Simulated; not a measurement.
# Phonons of InAs (F-43m), part 3 of 3

Question: is the lattice of InAs (F-43m) stable, and if so, what are its coupling constant and resistivity?

DFT PBE, scalar-relativistic, plane waves, PAW; PAW set soft_1.

So far, highest frequency, solved or plainly interpolated (cm⁻¹): step 3 (lattice stability: q 2×2×2, k 4×4×4) 204.

### 5. Coupling and resistivity: q 2×2×2, k 6×6×6, scattering 12×12×12

The next rung changes the k mesh of the density and its response; the scattering mesh, which samples the Fermi surface.

File input.yaml:

```yaml
crystal:
  lattice:
    - [0.0, 3.093434011, 3.093434011]
    - [3.093434011, 0.0, 3.093434011]
    - [3.093434011, 3.093434011, 0.0]
  atoms:
    - { symbol: In, position: [0.0, 0.0, 0.0] }
    - { symbol: As, position: [0.25, 0.25, 0.25] }
kpoints:
  mp_grid: { grid: [6, 6, 6] }
hamiltonian:
  xc: pbe
  pseudopotentials: { kind: paw, paw: { folder: soft_1 } }
scf:
  occupations: { method: methfessel_paxton, width: 0.2 }
output:
  eigenvalues: true
phonons:
  method: dfpt
  qmesh: [2, 2, 2]
  temperatures: { t_max: 1000, t_step: 50 }
  qpath:
    path:
      - [[0.0, 0.0, 0.0], [-0.5, -0.5, 0.0], [-0.375, -0.375, 0.25]]
      - [[-0.375, 0.0, 0.375], [0.0, 0.0, 0.0], [0.0, 0.0, 0.5], [-0.5, -0.25, 0.25], [-0.5, -0.5, 0.0]]
    npoints: 10
  electrical_resistivity:
    mesh: [12, 12, 12]
    temperatures: [20.0, 50.0, 77.0, 100.0, 150.0, 200.0, 300.0, 400.0, 600.0, 800.0]
  superconductivity: { mesh: [12, 12, 12] }
```

Command:

```bash
> dft run input.yaml --threads 4 --pin off --max-ram 12288MiB --backend cpu --events-out ev --progress --plain --runs-dir out
```

Log:

```text
[the first part of the log is left out]
  E_local      = -3569.026538  (includes V_loc(G=0)·N_el)
  E_nonlocal   = -66.218151
  E_hartree    = 1767.499325
  E_xc         = -212.586261
  E_vxc        = -162.139258  (∫ρ·V_xc dr)
  E_paw        = -6223.202493  (= ΣΔE_a)
  E_vpaw       = -390.157950  (= ΣTr[D̂ρ^β])
  E_aug_tail   = 0.000164  (compensation charges beyond the density's cutoff)
  E_ewald      = -2466.158520
  E_smearing   = 0.001437  (= −TS)
  E_closure    = 0.000000  (closes the sum)
  Σ components = -10454.527699   (vs F -10454.527699, Δ=0.00e0)
--- Band table (eV; the first three rows and the last of 16) ---
  k-point 0: bands = ["-28.0910", "-28.0910", "-28.0910", "-28.0852", "-28.0852", "-7.4589", "-7.4589", "-7.4589", "-7.3597", "-7.3597", "-4.6331", "6.2623", "6.8095", "6.8095", "6.8095", "10.6858", "10.6858", "10.6858"]
  k-point 1: bands = ["-28.0910", "-28.0910", "-28.0910", "-28.0852", "-28.0852", "-7.4836", "-7.4512", "-7.4512", "-7.3597", "-7.3597", "-4.3850", "4.3075", "6.5301", "6.5301", "7.8539", "11.0012", "11.0942", "11.0942"]
  k-point 2: bands = ["-28.0911", "-28.0909", "-28.0909", "-28.0851", "-28.0851", "-7.5300", "-7.4386", "-7.4386", "-7.3566", "-7.3566", "-3.7750", "2.2904", "6.0967", "6.0967", "7.7657", "11.4620", "11.4620", "12.7131"]
  k-point 15: bands = ["-28.0912", "-28.0908", "-28.0906", "-28.0852", "-28.0849", "-7.5870", "-7.4132", "-7.3995", "-7.3761", "-7.3492", "-2.8712", "1.3487", "4.2675", "4.3337", "9.9022", "10.0881", "13.0163", "13.6125"]
--- Phonons (Γ-DFPT): 2 representative perturbations + reference (Σ response iterations 8) ---
  ASR residual: 9.796e-6 → 0.000e0 eV/Å²; symmetrization residual: 5.104e-7 eV/Å²
  ASR residual per site (eV/Å²): 3.33e-6 9.80e-6
  Γ frequencies (cm⁻¹): 0.00 0.00 0.00 197.28 197.28 197.28
--- Phonons (arbitrary-q DFPT): 3 irreducible q on the 2×2×2 mesh ---
  q = [0.0000, 0.0000, 0.0000] (star 1, of the zone-centre solve; hermiticity 1.57e-7, symmetrization 3.32e-12): -0.00 -0.00 0.00 197.28 197.28 197.28
  q = [0.0000, 0.0000, -0.5000] (star 4, 2 solved perturbations on 68 of 216 k-point pairs; hermiticity 8.99e-8, symmetrization 2.05e-12): 41.96 41.96 142.67 190.73 197.96 197.96
  q = [0.0000, -0.5000, -0.5000] (star 3, 4 solved perturbations in 152 linear systems a pass and spin channel, the states on 46 of 216 k-point pairs; hermiticity 1.28e-8, symmetrization 5.61e-13): 50.46 50.46 158.35 183.59 198.09 198.09
  sum rule: each row above includes the acoustic sum rule's correction from the zone centre's row sums; it moved no ω² by more than (0.19 cm⁻¹)²
  mesh force constants: q→R imaginary residual 1.60e-17; ASR residual 9.796e-6 → 0.000e0 eV/Å²; symmetrization residual 4.441e-15 eV/Å²
  interpolated dispersion: 62 rows × 6 modes
  density of states and harmonic sums: on the 18×18×18 q-mesh, interpolated from the force constants of a 2×2×2 supercell (no non-analytic term)
  largest difference from the sums on the solved wave vectors: F 7.43e-2 eV, S 1.07e-4 and C_V 3.23e-5 eV/K
  zero-point energy: 0.050696 eV/cell   skipped modes (ω ≤ 0): 3   left out of the sums: 8.57e-5 of the cell's modes: C_V's classical limit lies that fraction below 3 k_B per atom; for a crystal, a wire or a layer, F and S can be off by more, and a phonons.interpolated_qmesh denser along its periods is the remedy for the sampling
Error: electrical resistivity: no band crosses the Fermi level on the mesh, and what is asked for on it is of metals alone: remove phonons.electrical_resistivity and phonons.superconductivity, or, if the crystal is a metal, choose a denser mesh (phonons.electrical_resistivity.mesh and phonons.superconductivity.mesh)
The harmonic force constants that this run solved are whole in <dir>
```

It took 30 s on 4 threads of Arm Neoverse V1, shared host; peak memory 0.89 GiB.

The run ended with an error.

The program's message: “electrical resistivity: no band crosses the Fermi level on the mesh, and what is asked for on it is of metals alone: remove phonons.electrical_resistivity and phonons.superconductivity, or, if the cry …”

No band crosses the Fermi level on this mesh, so there is nothing to scatter: at this level the crystal is a semimetal or has a gap.

### 6. Coupling and resistivity: volume × 1.02, shifted k mesh

A change of volume stiffens or softens the phonons and widens or narrows the bands.

input.yaml, as its differences from that of step 5:

```diff
@@ -2,5 +2,5 @@
   lattice:
-    - [0.0, 3.093434011, 3.093434011]
-    - [3.093434011, 0.0, 3.093434011]
-    - [3.093434011, 3.093434011, 0.0]
+    - [0.0, 3.113920926, 3.113920926]
+    - [3.113920926, 0.0, 3.113920926]
+    - [3.113920926, 3.113920926, 0.0]
   atoms:
@@ -9,3 +9,3 @@
 kpoints:
-  mp_grid: { grid: [6, 6, 6] }
+  mp_grid: { grid: [4, 4, 4], shift: [0.5, 0.5, 0.5] }
 hamiltonian:
@@ -27,4 +27,4 @@
   electrical_resistivity:
-    mesh: [12, 12, 12]
+    mesh: [8, 8, 8]
     temperatures: [20.0, 50.0, 77.0, 100.0, 150.0, 200.0, 300.0, 400.0, 600.0, 800.0]
-  superconductivity: { mesh: [12, 12, 12] }
+  electron_occupations: "off"
```

Log:

```text
[the first part of the log is left out]
  E_hartree    = 1777.581978
  E_xc         = -212.342225
  E_vxc        = -161.804427  (∫ρ·V_xc dr)
  E_paw        = -6223.135762  (= ΣΔE_a)
  E_vpaw       = -390.057732  (= ΣTr[D̂ρ^β])
  E_aug_tail   = 0.000154  (compensation charges beyond the density's cutoff)
  E_ewald      = -2449.933323
  E_smearing   = 0.000159  (= −TS)
  E_closure    = 0.000000  (closes the sum)
  Σ components = -10454.537743   (vs F -10454.537743, Δ=0.00e0)
--- Band table (eV; the first three rows and the last of 10) ---
  k-point 0: bands = ["-28.3404", "-28.3302", "-28.3302", "-28.3113", "-28.3113", "-7.6901", "-7.6620", "-7.6620", "-7.5773", "-7.5773", "-4.6285", "4.6020", "6.4051", "6.4051", "7.3943", "10.5167", "10.6850", "10.6850"]
  k-point 1: bands = ["-28.3403", "-28.3302", "-28.3301", "-28.3113", "-28.3112", "-7.7335", "-7.6500", "-7.6487", "-7.5777", "-7.5742", "-4.0002", "2.4604", "5.0125", "6.0300", "8.3300", "11.0317", "11.2135", "11.8040"]
  k-point 2: bands = ["-28.3403", "-28.3302", "-28.3301", "-28.3113", "-28.3110", "-7.7577", "-7.6484", "-7.6400", "-7.5774", "-7.5676", "-3.5011", "1.3249", "4.8858", "5.4836", "8.2532", "10.8165", "11.6783", "13.1207"]
  k-point 9: bands = ["-28.3403", "-28.3300", "-28.3300", "-28.3113", "-28.3112", "-7.7727", "-7.6364", "-7.6260", "-7.5823", "-7.5738", "-3.3077", "1.3569", "3.8337", "5.2609", "8.8763", "11.1897", "12.4901", "12.8303"]
--- Phonons (Γ-DFPT): 2 representative perturbations + reference (Σ response iterations 9) ---
  ASR residual: 3.218e-5 → 0.000e0 eV/Å²; symmetrization residual: 1.292e-7 eV/Å²
  The mean over the crystal's operations that its state keeps, some of which do not keep the k mesh, moved the zone centre's force constants by up to 3.443e-2 eV/Å²
  ASR residual per site (eV/Å²): 5.47e-6 3.22e-5
  Γ frequencies (cm⁻¹): 0.00 0.00 0.00 194.87 194.87 194.87
--- Phonons (arbitrary-q DFPT): 4 irreducible q on the 2×2×2 mesh ---
  q = [0.0000, 0.0000, 0.0000] (star 1, of the zone-centre solve; hermiticity 4.08e-8, symmetrization 1.82e-12): 0.00 0.00 0.00 194.87 194.87 194.87
  q = [0.0000, 0.0000, -0.5000] (star 3, 4 solved perturbations in 104 linear systems a pass and spin channel, the states on 32 of 64 k-point pairs; hermiticity 9.21e-8, symmetrization 8.35e-13): 43.29 43.29 141.88 184.67 192.63 192.63
  q = [0.0000, -0.5000, -0.5000] (star 3, 4 solved perturbations in 104 linear systems a pass and spin channel, the states on 32 of 64 k-point pairs; hermiticity 1.62e-7, symmetrization 1.61e-12): 51.78 51.78 155.11 178.56 192.00 192.00
  q = [-0.5000, -0.5000, -0.5000] (star 1, 2 solved perturbations on 20 of 64 k-point pairs; hermiticity 1.10e-7, symmetrization 5.97e-12): 43.29 43.29 141.88 184.67 192.63 192.63
  sum rule: each row above includes the acoustic sum rule's correction from the zone centre's row sums; it moved no ω² by more than (0.37 cm⁻¹)²
  mesh force constants: q→R imaginary residual 0.00e0; ASR residual 3.218e-5 → 0.000e0 eV/Å²; symmetrization residual 6.217e-15 eV/Å²
  interpolated dispersion: 62 rows × 6 modes
  density of states and harmonic sums: on the 18×18×18 q-mesh, interpolated from the force constants of a 2×2×2 supercell (no non-analytic term)
  largest difference from the sums on the solved wave vectors: F 7.61e-2 eV, S 1.08e-4 and C_V 3.23e-5 eV/K
  zero-point energy: 0.049712 eV/cell   skipped modes (ω ≤ 0): 3   left out of the sums: 8.57e-5 of the cell's modes: C_V's classical limit lies that fraction below 3 k_B per atom; for a crystal, a wire or a layer, F and S can be off by more, and a phonons.interpolated_qmesh denser along its periods is the remedy for the sampling
Error: electrical resistivity: no band crosses the Fermi level on the mesh, and what is asked for on it is of metals alone: remove phonons.electrical_resistivity, or, if the crystal is a metal, choose a denser mesh (phonons.electrical_resistivity.mesh)
The harmonic force constants that this run solved are whole in <dir>
```

It took 19 s on 4 threads; peak memory 0.53 GiB.

The run ended with an error.

The program's message: “electrical resistivity: no band crosses the Fermi level on the mesh, and what is asked for on it is of metals alone: remove phonons.electrical_resistivity, or, if the crystal is a metal, choose a dens …”

No band crosses the Fermi level on this mesh, so there is nothing to scatter: at this level the crystal is a semimetal or has a gap.

### 7. Coupling and resistivity: q 3×3×3, k 9×9×9, scattering 12×12×12

The next rung changes the q mesh, which sets the reach of the force constants and couplings; the k mesh of the density and its response.

File input.yaml:

```yaml
crystal:
  lattice:
    - [0.0, 3.093434011, 3.093434011]
    - [3.093434011, 0.0, 3.093434011]
    - [3.093434011, 3.093434011, 0.0]
  atoms:
    - { symbol: In, position: [0.0, 0.0, 0.0] }
    - { symbol: As, position: [0.25, 0.25, 0.25] }
kpoints:
  mp_grid: { grid: [9, 9, 9] }
hamiltonian:
  xc: pbe
  pseudopotentials: { kind: paw, paw: { folder: soft_1 } }
scf:
  occupations: { method: methfessel_paxton, width: 0.2 }
output:
  eigenvalues: true
phonons:
  method: dfpt
  qmesh: [3, 3, 3]
  temperatures: { t_max: 1000, t_step: 50 }
  qpath:
    path:
      - [[0.0, 0.0, 0.0], [-0.5, -0.5, 0.0], [-0.375, -0.375, 0.25]]
      - [[-0.375, 0.0, 0.375], [0.0, 0.0, 0.0], [0.0, 0.0, 0.5], [-0.5, -0.25, 0.25], [-0.5, -0.5, 0.0]]
    npoints: 10
  electrical_resistivity:
    mesh: [12, 12, 12]
    temperatures: [20.0, 50.0, 77.0, 100.0, 150.0, 200.0, 300.0, 400.0, 600.0, 800.0]
  superconductivity: { mesh: [12, 12, 12] }
```

Log:

```text
[the first part of the log is left out]
  E_nonlocal   = -66.223692
  E_hartree    = 1767.295325
  E_xc         = -212.584798
  E_vxc        = -162.135000  (∫ρ·V_xc dr)
  E_paw        = -6223.172852  (= ΣΔE_a)
  E_vpaw       = -390.114288  (= ΣTr[D̂ρ^β])
  E_aug_tail   = 0.000164  (compensation charges beyond the density's cutoff)
  E_ewald      = -2466.158520
  E_smearing   = 0.000508  (= −TS)
  E_closure    = -0.000000  (closes the sum)
  Σ components = -10454.542992   (vs F -10454.542992, Δ=0.00e0)
--- Band table (eV; the first three rows and the last of 35) ---
  k-point 0: bands = ["-28.1059", "-28.1059", "-28.1059", "-28.1000", "-28.1000", "-7.4585", "-7.4585", "-7.4585", "-7.3590", "-7.3590", "-4.6400", "6.2581", "6.8028", "6.8028", "6.8028", "10.6841", "10.6841", "10.6841"]
  k-point 1: bands = ["-28.1059", "-28.1059", "-28.1059", "-28.1000", "-28.1000", "-7.4703", "-7.4548", "-7.4548", "-7.3591", "-7.3591", "-4.5274", "5.0515", "6.6648", "6.6648", "7.6188", "10.7438", "10.8924", "10.8924"]
  k-point 2: bands = ["-28.1059", "-28.1058", "-28.1058", "-28.1000", "-28.1000", "-7.4990", "-7.4463", "-7.4463", "-7.3585", "-7.3585", "-4.2131", "3.5709", "6.3682", "6.3682", "7.8979", "11.2797", "11.2797", "11.4639"]
  k-point 34: bands = ["-28.1059", "-28.1058", "-28.1055", "-28.1000", "-28.0998", "-7.5802", "-7.4197", "-7.4014", "-7.3707", "-7.3519", "-2.9157", "1.4182", "4.0172", "4.4928", "10.5073", "10.8234", "11.7446", "13.3656"]
--- Phonons (Γ-DFPT): 2 representative perturbations + reference (Σ response iterations 8) ---
  ASR residual: 4.472e-6 → 0.000e0 eV/Å²; symmetrization residual: 7.560e-7 eV/Å²
  ASR residual per site (eV/Å²): 4.25e-6 4.47e-6
  Γ frequencies (cm⁻¹): 0.00 0.00 0.00 196.90 196.90 196.90
--- Phonons (arbitrary-q DFPT): 4 irreducible q on the 3×3×3 mesh ---
  q = [0.0000, 0.0000, 0.0000] (star 1, of the zone-centre solve; hermiticity 2.34e-7, symmetrization 5.25e-12): -0.00 -0.00 0.00 196.90 196.90 196.90
  q = [0.0000, 0.0000, 0.3333] (star 8, 2 solved perturbations on 405 of 729 k-point pairs; hermiticity 1.39e-7, symmetrization 5.25e-12): 39.43 39.43 117.43 198.11 198.11 202.65
  q = [0.0000, 0.3333, 0.3333] (star 6, 4 solved perturbations in 720 linear systems a pass and spin channel, the states on 225 of 729 k-point pairs; hermiticity 1.08e-7, symmetrization 5.93e-13): 49.80 49.80 122.69 197.21 197.21 203.06
  q = [0.0000, 0.3333, -0.3333] (star 12, 4 solved perturbations in 1260 linear systems a pass and spin channel, the states on 405 of 729 k-point pairs; hermiticity 8.68e-8, symmetrization 2.16e-12): 51.68 71.53 136.01 174.55 196.94 210.20
  sum rule: each row above includes the acoustic sum rule's correction from the zone centre's row sums; it moved no ω² by more than (0.13 cm⁻¹)²
  mesh force constants: q→R imaginary residual 0.00e0; ASR residual 4.472e-6 → 0.000e0 eV/Å²; symmetrization residual 4.441e-15 eV/Å²
  interpolated dispersion: 62 rows × 6 modes
  density of states and harmonic sums: on the 18×18×18 q-mesh, interpolated from the force constants of a 3×3×3 supercell (no non-analytic term)
  largest difference from the sums on the solved wave vectors: F 2.90e-2 eV, S 3.86e-5 and C_V 9.60e-6 eV/K
  zero-point energy: 0.050615 eV/cell   skipped modes (ω ≤ 0): 3   left out of the sums: 8.57e-5 of the cell's modes: C_V's classical limit lies that fraction below 3 k_B per atom; for a crystal, a wire or a layer, F and S can be off by more, and a phonons.interpolated_qmesh denser along its periods is the remedy for the sampling
Error: electrical resistivity: no band crosses the Fermi level on the mesh, and what is asked for on it is of metals alone: remove phonons.electrical_resistivity and phonons.superconductivity, or, if the crystal is a metal, choose a denser mesh (phonons.electrical_resistivity.mesh and phonons.superconductivity.mesh)
The harmonic force constants that this run solved are whole in <dir>
```

Run time: 2.7 min. Hardware: 4 threads; peak memory 2.3 GiB.

The run ended with an error.

The program's message: “electrical resistivity: no band crosses the Fermi level on the mesh, and what is asked for on it is of metals alone: remove phonons.electrical_resistivity and phonons.superconductivity, or, if the cry …”

No band crosses the Fermi level on this mesh, so there is nothing to scatter: at this level the crystal is a semimetal or has a gap.

### 8. What came out

```yaml
phonon_run_of_the_rows_without_a_label_of_their_own: PBE, q 2×2×2, k 4×4×4
softest_mode_on_the_q_mesh: 41.1 cm⁻¹ at q = (0.5, 0, 0)
highest_frequency_solved_or_plainly_interpolated: 204 cm⁻¹
```

In words: No coupling constant or resistivity was obtained: no band crosses the Fermi level on the mesh.

[Logs are printed without paths, hosts, clocks, repeated set-up lines and the standing remarks that a program may print on its own settings, such as how far it seeks lower states.]

[Hosts, paths, dates, database ids (printed as entryN), source tags and the programs' standing remarks are cut or masked in the printed files.]
